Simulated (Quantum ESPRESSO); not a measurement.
# Core-hole calculation of the P K edge in RbPO3 (Cmcm), part 2 of 4

Aim: the near-edge shape at the P K edge of RbPO3 (Cmcm), and what the core hole does to it.

Quantum ESPRESSO 7.5; X-ray absorption near-edge structure, plane-wave PAW PBEsol, one-electron final states by a Lanczos continued fraction.

So far. Step 2 (Ground state of the crystal): The mesh shows a gap of 4.50 eV, so the hole is first treated in a charged cell, without the excited electron. Step 3 (Spectrum without a core hole, P atom 3): Main maxima below 24 eV (height): 3.5 eV (2.05), 5.0 eV (1.68), 12.4 eV (1.04), 14.2 eV (1.01), 17.0 eV (1.01) and 21.3 eV (0.89). A K edge sees empty p states on the absorber.

### Step 5. Cell without a hole, the energy reference

Level of this step: plane-wave PAW DFT, PBEsol, scalar-relativistic, self-consistent field (Quantum ESPRESSO).

The photon energy needs a difference of total energies, so the cell and mesh of the coming hole run are first run without a hole.

The input, scf.in:

```
&control
   calculation='scf', prefix='x', pseudo_dir='../pp', outdir='tmp', tprnfor=.true.
/
&system
   ibrav=0, nat=10, ntyp=3, nbnd=36
   ecutwfc=47, ecutrho=360
   occupations='fixed'
/
&electrons
   conv_thr=1.0e-07, electron_maxstep=120
   mixing_beta=0.5
/
ATOMIC_SPECIES
Rb 1.0 Rb.pbesol-spn-kjpaw.UPF
P 1.0 P.pbesol-nl-kjpaw.UPF
O 1.0 O.pbesol-n-kjpaw.UPF
CELL_PARAMETERS angstrom
  0.00000000 0.00000000 -4.86253100
  -6.07376400 0.00000000 0.00000000
  -3.03688200 6.69123400 0.00000000
ATOMIC_POSITIONS crystal
Rb   0.25000000 0.65611600 0.68776800
Rb   0.75000000 0.34388400 0.31223200
P    0.25000000 0.92239700 0.15520600
P    0.75000000 0.07760300 0.84479400
O    0.00000000 0.00000000 0.00000000
O    0.50000000 0.00000000 0.00000000
O    0.75000000 0.92111600 0.73121300
O    0.75000000 0.34767100 0.73121300
O    0.25000000 0.07888400 0.26878700
O    0.25000000 0.65232900 0.26878700
K_POINTS automatic
4 3 3 0 0 0
```

Started as:

```console
OMP_NUM_THREADS=1 mpirun --oversubscribe --bind-to none -np 4 pw.x -nk 4 -in scf.in > scf.out
```

What it wrote:

```text
     [... banner and references ...]
[banner, memory and clock lines left out]
using ibrav=0 with symmetry is DISCOURAGED, use correct ibrav instead

     G-vector sticks info

     bravais-lattice index     =            0
     lattice parameter (alat)  =       9.1889  a.u.
     unit-cell volume          =    1333.5924 (a.u.)^3
     number of atoms/cell      =           10
     number of atomic types    =            3
     number of electrons       =        64.00
[...]
Forces acting on atoms (cartesian axes, Ry/au):

     atom    1 type  1   force =     0.00000000   -0.00419683   -0.00000000
     atom    2 type  1   force =     0.00000000    0.00419683    0.00000000
     atom    3 type  2   force =     0.00000000   -0.00316046   -0.00000000
[...]
atom    9 type  3   force =    -0.00528076    0.00460593    0.00000000
     atom   10 type  3   force =     0.00528076    0.00460593    0.00000000

     Total force =     0.015862     Total SCF correction =     0.000319

     XML data file, charge density, pseudopotentials, collected wavefunctions
[key lines of the parts left out:]
!    total energy              =    -828.74283049 Ry
convergence has been achieved in  22 iterations
```

It took 27 s on 4 MPI ranks of AMD EPYC 9R45, shared host; peak memory 0.3 GiB; 1.8 min of CPU time.

Reference energy: -192990.260 eV with the cores included.

### Step 6. The atom with a core hole

The frozen core must hold the hole, so the absorber gets a data set of its own.

The input, P.pbesol-nl-kjpaw-1sch.ld1.in:

```
&input
   title='P', zed=15., rel=1, iswitch=3, dft='PBESOL',
   config='1s1 2s2 2p6 3s2 3p4 3d-1'
/
&inputp
   file_pseudopw='P.pbesol-nl-kjpaw-1sch.UPF', author='',
   lpaw=.true.,
   pseudotype=3,
   lloc=2,
   which_augfun='PSQ',
   rmatch_augfun_nc=.true.,
   nlcc=.true.,
   new_core_ps=.true.,
   rcore=1.5,
   tm=.true.,
   zval=6,
   lgipaw_reconstruction=.true., use_paw_as_gipaw=.true.
/
5
3S  1  0  2.00  0.00  1.50  1.80  0.0
3S  1  0  0.00  6.00  1.50  1.80  0.0
3P  2  1  4.00  0.00  1.50  1.80  0.0
3P  2  1  0.00  3.00  1.50  1.80  0.0
3D  3  2  0.00  1.50  1.70  1.70  0.0
```

Started as:

```console
ld1.x < P.pbesol-nl-kjpaw-1sch.ld1.in > P.pbesol-nl-kjpaw-1sch.ld1.out
```

What it wrote:

```text
     [... banner and references ...]
PAW data will be used for GIPAW calculation
     --------------------------- All-electron run ----------------------------

     P
     scalar relativistic calculation

     atomic number is 15.00
     dft =PBESOL   lsd =0 sic =0 latt =0  beta=0.20 tr2=1.0E-14
     Exchange-correlation= PBESOL
                           (   1   4  10   8   0   0   0)
     mesh =1147 r(mesh) = 101.18493 a.u. xmin = -7.00 dx = 0.01250
     1 Ry =  13.60569312 eV, c = 137.03599908

     n l     nl                  e(Ry)          e(Ha)          e(eV)
     1 0     1S 1( 1.00)      -164.1068       -82.0534     -2232.7866
     2 0     2S 1( 2.00)       -14.8597        -7.4298      -202.1763
     2 1     2P 1( 6.00)       -11.5327        -5.7663      -156.9103
[...]
final scf error:  5.7E-15 reached in  33 iterations

     Etot =    -524.574646 Ry,    -262.287323 Ha,   -7137.201650 eV

     Ekin =     525.543889 Ry,     262.771944 Ha,    7150.388876 eV
     Encl =   -1281.256246 Ry,    -640.628123 Ha,  -17432.379293 eV
     Eh   =     268.473324 Ry,     134.236662 Ha,    3652.765663 eV
     Exc  =     -37.335613 Ry,     -18.667807 Ha,    -507.976895 eV

     normalization and overlap integrals

     s(1S/1S) =  1.000000  <r> =   0.1017  <r2> =    0.0139  r(max) =   0.0667
     s(1S/2S) = -0.000988
     s(1S/3S) = -0.000303
     s(2S/2S) =  1.000000  <r> =   0.4930  <r2> =    0.2891  r(max) =   0.4033
     s(2S/3S) = -0.000161
     s(2P/2P) =  1.000000  <r> =   0.4445  <r2> =    0.2467  r(max) =   0.3261
     s(2P/3P) = -0.000117
     s(3S/3S) =  1.000000  <r> =   1.7339  <r2> =    3.5003  r(max) =   1.4433
     s(3P/3P) =  1.000000  <r> =   2.0623  <r2> =    5.1203  r(max) =   1.5951

[...]
final scf error:  5.7E-15 reached in  33 iterations

     Etot =    -524.574646 Ry,    -262.287323 Ha,   -7137.201650 eV

     Ekin =     525.543889 Ry,     262.771944 Ha,    7150.388876 eV
     Encl =   -1281.256246 Ry,    -640.628123 Ha,  -17432.379293 eV
     Eh   =     268.473324 Ry,     134.236662 Ha,    3652.765663 eV
     Exc  =     -37.335613 Ry,     -18.667807 Ha,    -507.976895 eV

     normalization and overlap integrals

     s(1S/1S) =  1.000000  <r> =   0.1017  <r2> =    0.0139  r(max) =   0.0667
     s(1S/2S) = -0.000988
     s(1S/3S) = -0.000303
     s(2S/2S) =  1.000000  <r> =   0.4930  <r2> =    0.2891  r(max) =   0.4033
     s(2S/3S) = -0.000161
     s(2P/2P) =  1.000000  <r> =   0.4445  <r2> =    0.2467  r(max) =   0.3261
     s(2P/3P) = -0.000117
     s(3S/3S) =  1.000000  <r> =   1.7339  <r2> =    3.5003  r(max) =   1.4433
     s(3P/3P) =  1.000000  <r> =   2.0623  <r2> =    5.1203  r(max) =   1.5951

     ------------------------ End of All-electron run ------------------------

     ---------------------- Testing the pseudopotential ----------------------

     P
     scalar relativistic calculation

     atomic number is 15.00   valence charge is  6.00
     dft = SLA  PW   PSX  PSC   lsd =0 sic =0 latt =0  beta=0.20 tr2=1.0E-14
     mesh =1147 r(mesh) = 101.18493 xmin = -7.00 dx = 0.01250

     n l     nl             e AE (Ry)        e PS (Ry)    De AE-PS (Ry)
     1 0     3S   1( 2.00)       -1.20669       -1.20669        0.00000
     2 1     3P   1( 4.00)       -0.52107       -0.52108        0.00000

     eps = 6.0E-15  iter =  4

     Etot =    -524.574646 Ry,    -262.287323 Ha,   -7137.201650 eV
     Etotps =   -52.307589 Ry,     -26.153795 Ha,    -711.681008 eV

     Ekin =      25.887008 Ry,      12.943504 Ha,     352.210690 eV
     Encl =     -57.630675 Ry,     -28.815338 Ha,    -784.105281 eV
     Ehrt =      16.771688 Ry,       8.385844 Ha,     228.190443 eV
     Ecxc =     -37.335611 Ry,     -18.667805 Ha,    -507.976859 eV
     (Ecc =      -0.395143 Ry,      -0.197572 Ha,      -5.376198 eV)

     ---------------------- End of pseudopotential test ----------------------
```

It took 0.76 s on 1 MPI rank; peak memory 0.13 GiB.

Removing the core electron and adding it to the valence shell costs the free atom 2150.4 eV.

### Step 7. Cell with FCH, P atom 3

The holes are 4.9 Å apart. The excited electron is left out and a uniform background balances the charge.

scf.in: that of step 5 with these lines changed.

```diff
@@ -4,5 +4,6 @@
 &system
-   ibrav=0, nat=10, ntyp=3, nbnd=36
+   ibrav=0, nat=10, ntyp=4, nbnd=36
    ecutwfc=47, ecutrho=360
    occupations='fixed'
+   tot_charge=1
 /
@@ -14,2 +15,3 @@
 Rb 1.0 Rb.pbesol-spn-kjpaw.UPF
+P0 1.0 P.pbesol-nl-kjpaw-1sch.UPF
 P 1.0 P.pbesol-nl-kjpaw.UPF
@@ -23,3 +25,3 @@
 Rb   0.75000000 0.34388400 0.31223200
-P    0.25000000 0.92239700 0.15520600
+P0   0.25000000 0.92239700 0.15520600
 P    0.75000000 0.07760300 0.84479400
```

Started as:

```console
OMP_NUM_THREADS=1 mpirun --oversubscribe --bind-to none -np 4 pw.x -nk 4 -in scf.in > scf.out
```

What it wrote:

```text
     [... banner and references ...]
[banner, memory and clock lines left out]
using ibrav=0 with symmetry is DISCOURAGED, use correct ibrav instead

     G-vector sticks info

     bravais-lattice index     =            0
     lattice parameter (alat)  =       9.1889  a.u.
     unit-cell volume          =    1333.5924 (a.u.)^3
     number of atoms/cell      =           10
     number of atomic types    =            4
     number of electrons       =        64.00
     number of Kohn-Sham states=           36
     kinetic-energy cutoff     =      47.0000  Ry
     charge density cutoff     =     360.0000  Ry
     scf convergence threshold =      1.0E-07
     mixing beta               =       0.5000
     number of iterations used =            8  plain     mixing
     Exchange-correlation= SLA  PW   PSX  PSC
                           (   1   4  10   8   0   0   0)

     celldm(1)=   9.188852  celldm(2)=   0.000000  celldm(3)=   0.000000
     celldm(4)=   0.000000  celldm(5)=   0.000000  celldm(6)=   0.000000

     crystal axes: (cart. coord. in units of alat)
               a(1) = (   0.000000   0.000000  -1.000000 )
               a(2) = (  -1.249095   0.000000   0.000000 )
               a(3) = (  -0.624548   1.376080   0.000000 )

     reciprocal axes: (cart. coord. in units 2 pi/alat)
               b(1) = (  0.000000  0.000000 -1.000000 )
               b(2) = ( -0.800580 -0.363351 -0.000000 )
               b(3) = (  0.000000  0.726702  0.000000 )

     PseudoPot. #1 for Rb:     Pseudo is Projector augmented-wave + core cor, Zval =  9.0

     ../pp/P.pbesol-nl-kjpaw-1sch.UPF
     Pseudo is Projector augmented-wave + core cor, Zval =  6.0
     Shape of augmentation charge: PSQ
[...]
Davidson diagonalization with overlap
     ethr =  2.87E-10,  avg # of iterations =  2.0

     total energy              =    -826.99298819 Ry
     estimated scf accuracy    <       0.00000015 Ry

     iteration # 22     ecut=    47.00 Ry     beta= 0.50
     Davidson diagonalization with overlap
     ethr =  2.31E-10,  avg # of iterations =  2.2

     End of self-consistent calculation

          k = 0.0000 0.0000 0.0000 (  7235 PWs)   bands (ev):

   -22.0215 -21.5845 -21.4745 -18.7945 -18.3324 -17.6752 -16.2894 -14.9855
   -11.6239  -8.3325  -6.2010  -6.1473  -6.1413  -5.8521  -5.7810  -5.6821
    -5.5533  -4.7439  -3.6940  -2.6509  -2.3072  -2.2341  -1.7948  -1.5206
    -0.6992  -0.6350  -0.3172   0.2502   0.2950   0.9243   1.4678   1.9559
     5.3586   6.7407   7.3754   8.1943

     [... bands of 11 further k-points ...]

     highest occupied, lowest unoccupied level (ev):     1.9757    5.3586

!    total energy              =    -826.99298813 Ry
     total all-electron energy =    -14026.339062 Ry
     estimated scf accuracy    <       0.00000008 Ry

     The total energy is the sum of the following terms:
     one-electron contribution =    -191.16027216 Ry
     hartree contribution      =     125.14171885 Ry
     xc contribution           =     -91.95868109 Ry
     ewald contribution        =    -183.82368487 Ry
     one-center paw contrib.   =    -485.19206886 Ry

     convergence has been achieved in  22 iterations

     Forces acting on atoms (cartesian axes, Ry/au):

     atom    1 type  1   force =     0.00000000    0.00451669    0.00000000
     atom    2 type  1   force =     0.00000000    0.00905187    0.00000000
     atom    3 type  2   force =     0.00000000    0.01003836    0.00000000
[...]
atom    9 type  4   force =     0.10495483   -0.06039345    0.00000000
     atom   10 type  4   force =    -0.10495483   -0.06039345   -0.00000000

     Total force =     0.289343     Total SCF correction =     0.000647

     XML data file, charge density, pseudopotentials, collected wavefunctions
```

It took 27 s on 4 MPI ranks; peak memory 0.3 GiB; 1.8 min of CPU time.

Energy with the hole: -190838.065 eV, cores included.

(Part 2 of 4 ends here.)

[Banner, clock and machine lines of the logs are left out without a mark of their own.]

[Logs are printed without paths, hosts, clocks, repeated set-up lines and the standing remarks that a program may print on its own settings, such as how far it seeks lower states.]

[Hosts, paths, dates, database ids (printed as entryN), source tags and the programs' standing remarks are cut or masked in the printed files.]

[Lists of maxima count a maximum above −3 eV only where it reaches 4 % of the highest in the window and stands out from its surroundings by 2 % of it (1.5 % where it reaches 55 %); shoulders and weaker maxima are passed over, and of the rest the first, up to two pre-edge ones and the few strongest are named.]
